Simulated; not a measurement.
# Monolayer T-CdBr2: surface electronic structure, part 3 of 3

How far below the vacuum do the levels of monolayer T-CdBr2 lie, and where along the normal do they sit?

DFT, PBEsol, plane-wave PAW, default files, scalar-relativistic (the session's first sound run).

So far, ionisation potential, upper face (eV): step 2 (relaxing the atoms) 7.16; step 3 (bands by layer) 7.16.

**4. With spin–orbit coupling**

This step: DFT, PBEsol, plane-wave PAW, default files, with spin-orbit coupling.

Spin–orbit coupling splits and shifts levels of heavy atoms, so the bands are solved again with spinors.

input.yaml

```yaml
crystal:
  lattice:
    - [3.95, 0.0, 0.0]
    - [-1.975, 3.420800345, 0.0]
    - [0.0, 0.0, 18.1116666666]
  atoms:
    - { symbol: Br, position: [0.3333333333, 0.6666666667, 0.585902273] }
    - { symbol: Cd, position: [0.6666666667, 0.3333333333, 0.5] }
    - { symbol: Br, position: [0.0, 0.0, 0.414097727] }
kpoints:
  mp_grid: { grid: [12, 12, 1] }
  band_path:
    path:
      - [0.3333333333333, 0.3333333333333, 0.0]
      - [0.0, 0.0, 0.0]
      - [0.5, 0.0, 0.0]
      - [0.3333333333333, 0.3333333333333, 0.0]
    npoints: 20
scf:
  occupations: { method: fermi_dirac, width: 0.02 }
  n_extra_bands: 16
hamiltonian:
  xc: pbesol
  pseudopotentials: { kind: paw_fr }
output:
  forces: true
  write_potential: true
  volumetric_format: []
  fatbands: true
magnetization:
  noncollinear: true
  spin_orbit: true
```

Command:

```
dft run input.yaml --threads 4 --pin off --max-ram 10240MiB --backend cpu --events-out ev --progress --plain --runs-dir out
```

Numbers of over 12 decimals in the logs are rounded to 6 here.

The log of the run:

```text
[...]
non-collinear run that drives no moment, with spin-orbit: no starting moment large enough to seed its density (crystal.atoms[].spin), no starting occupations that ask for one, no magnetisation constraint and no magnetic field, so the semilocal B_xc is pinned to zero
Crystal: 3 atoms, lattice volume = 244.728 Å³
Basis set: ecut = 420 eV, 4825 PW (Γ), exchange–correlation on 54×54×250 points (8 copies of the dense FFT grid, shifted against one another)
Bands: 50, of which v1, the nominal top of the filled ones, is band 34 counted from 1 (33 counted from 0)
Symmetry: 12 space group operations + 12 with time reversal
[...]
k-points: 19 of 144
Projection manifold: j_resolved (fully-relativistic pseudo-atomic orbitals)
[...]
SCF iter   1: F=—  HF=-13663.347632 eV  |F-HF|=—  |Δ(HF+E_count)|=         —  Δρ=1.54e-2  dr2=1.43e0  dr2_m=0.00e0 (ungated)  ethr=3.10e-3  |M|=0.00e0 ∫|m|=0.00e0 μB  |m|>n=0.0e0 m-floor=0.0e0 τ_xc=0.0e0  β_m=0.30  ⟨swp⟩=10.4  Hψ=2788  notcnv=0  defer=58
[...]
spin=Noncollinear: Resta preconditioning applied to the charge; magnetization (m_x, m_y, m_z) channels mix plain (no charge-response kernel on spin).
SCF iter   2: F=—  HF=-13663.000271 eV  |F-HF|=—  |Δ(HF+E_count)|=   3.47e-1  Δρ=8.59e-3  dr2=2.76e-1  dr2_m=0.00e0 (ungated)  ethr=3.10e-3  |M|=0.00e0 ∫|m|=0.00e0 μB  |m|>n=0.0e0 m-floor=0.0e0 τ_xc=0.0e0  β_m=0.41  ⟨swp⟩=3.5  Hψ=804  notcnv=0  defer=200
[...]
SCF iter   7: F=-13662.910685 eV  HF=-13662.910684 eV  |F-HF|=3.35e-8  |Δ(HF+E_count)|=   3.83e-7  Δρ=5.62e-6  dr2=3.95e-8  dr2_m=0.00e0 (ungated)  ethr=2.94e-10  |M|=0.00e0 ∫|m|=0.00e0 μB  |m|>n=0.0e0 m-floor=0.0e0 τ_xc=0.0e0  ⟨swp⟩=19.5  Hψ=4559  notcnv=0
SCF 1 converged in 7 iterations: F = -13662.910685 eV  dr2 = 3.95e-8
[...]
SCF converged after 7 iterations
Magnetization: |M| = 0.0000 μB,  M = (+0.0000, +0.0000, +0.0000) μB
Absolute magnetization: 0.0000 μB (∫|m|)
  site 0: m = (+0.0000, +0.0000, +0.0000) μB, |m| = 0.0000 μB  (R = 1.14 Å)
  site 1: m = (+0.0000, +0.0000, +0.0000) μB, |m| = 0.0000 μB  (R = 1.14 Å)
  site 2: m = (+0.0000, +0.0000, +0.0000) μB, |m| = 0.0000 μB  (R = 1.14 Å)
Free energy (F): -13662.910685 eV
[...]
Internal energy: -13662.910685 eV  (E = F + TS)
E sigma→0 (E₀):  -13662.910685 eV
Fermi energy:    -1.416983 eV
[...]
--- Forces (eV/Å), atoms counted from 1 ---
  atom   1  Br     0.00000000    -0.00000000     0.04402845
  atom   2  Cd    -0.00000000    -0.00000000     0.00000000
  atom   3  Br     0.00000000     0.00000000    -0.04402845
  max |Σ_I F_I| component: 1.85e-17 eV/Å
--- Band table (eV; the first three rows and the last of 19) ---
  k-point 0: bands = [... 30 lower, -3.3383, -3.3383, -3.0140, -3.0140, 0.1792, 0.1792, 2.0559, 2.0559, ... 12 higher]
  k-point 1: bands = [... 30 lower, -3.3851, -3.3851, -3.1129, -3.1129, 0.4128, 0.4128, 2.3508, 2.3508, ... 12 higher]
  k-point 2: bands = [... 30 lower, -3.7078, -3.7078, -3.1776, -3.1776, 0.8799, 0.8799, 2.8986, 2.8986, ... 12 higher]
  k-point 18: bands = [... 30 lower, -3.6855, -3.6855, -3.5888, -3.5888, 1.3111, 1.3111, 4.2134, 4.2134, ... 12 higher]
```

Wall time 43 s (4 threads of Intel Xeon Platinum 8488C (Sapphire Rapids), shared host); peak memory 1.3 GiB; 2.8 min of CPU time.

This step gave:

- free energy: -13662.9107 eV
- Fermi energy: -1.417 eV
- gap on the k-mesh: 3.193 eV
- gap on the path: 3.193 eV
- least direct gap on the path: 3.193 eV
- valence top on path: 0 eV
- ionisation potential, upper face: 6.993 eV
- upper vacuum level less the lowest empty level (Kohn–Sham affinity): 3.800 eV
- ionisation potential, lower face: 6.993 eV

The electronic bands at the labelled points (eV, zero at the valence-band maximum; v1 is the highest filled band, c1 the lowest empty one):

```
  point     v4     v3     v2     v1
      K  -0.67  -0.67  -0.57  -0.57
halfway  -0.64  -0.64  -0.42  -0.42
      Γ  -0.32  -0.32   0.00   0.00
halfway  -0.71  -0.71  -0.19  -0.19
      M  -0.58  -0.58  -0.22  -0.22
halfway  -0.67  -0.67  -0.42  -0.42
      K  -0.67  -0.67  -0.57  -0.57
```

The two runs compared:

```
                                                                quantity  this run  base run  difference
                                   ionisation potential, upper face (eV)    6.9927    7.1562      -0.163
upper vacuum level less the lowest empty level (Kohn–Sham affinity) (eV)    3.7995    3.8076    -0.00810
                                                  gap on the k-mesh (eV)    3.1932    3.3486      -0.155
```

The two runs differ clearly in the gap on the k-mesh: 3.19 eV against 3.35 eV.

**5. Results**

| Property | Result |
| --- | --- |
| ionisation potential | 7.16 eV |
| electron affinity (Kohn–Sham) | 3.81 eV |

In words: The valence top of monolayer T-CdBr2 lies 7.16 eV below the vacuum and the lowest empty level 3.81 eV without spin–orbit coupling (6.99 and 3.80 eV with it). The gap on the path is direct at Γ. At 21.2 eV the valence spectrum has its highest listed peaks within 10.8 eV at 0.4 eV (Br 4p), 1.5 eV (Br 4p), 3.5 eV (Br 4p) and 6.7 eV (Cd 4d). At 1486.7 eV the valence spectrum has its highest listed peak within 13 eV at 6.7 eV (Cd 4d). The shell named is the one with most of the intensity, cross sections included, not always the one with most states there. In the main run, from 1486.7 eV towards hard X-rays the Br 4s share grows by 19 points, as its cross section falls more slowly with photon energy than those of the shells it gains on. With spin-orbit coupling on, the ionisation potential moves from 7.16 to 6.99 eV. The in-plane lattice is the parent's, not this functional's own, and band edges are sensitive to such strain. Semilocal functionals put filled localised shells such as Cd 4d too near the top of the filled states. The affinity uses the Kohn–Sham gap, which is too small, so the true affinity is lower and the true ionisation potential usually higher.

[Logs are printed without paths, hosts, clocks, repeated set-up lines and the standing remarks that a program may print on its own settings, such as how far it seeks lower states.]

[Hosts, paths, dates, database ids (printed as entryN), source tags and the programs' standing remarks are cut or masked in the printed files.]

[Maps of the electrostatic potential energy from the program leave out the sawtooth potential of an applied field or a dipole correction, so their vacuum need not be flat; work functions include it.]
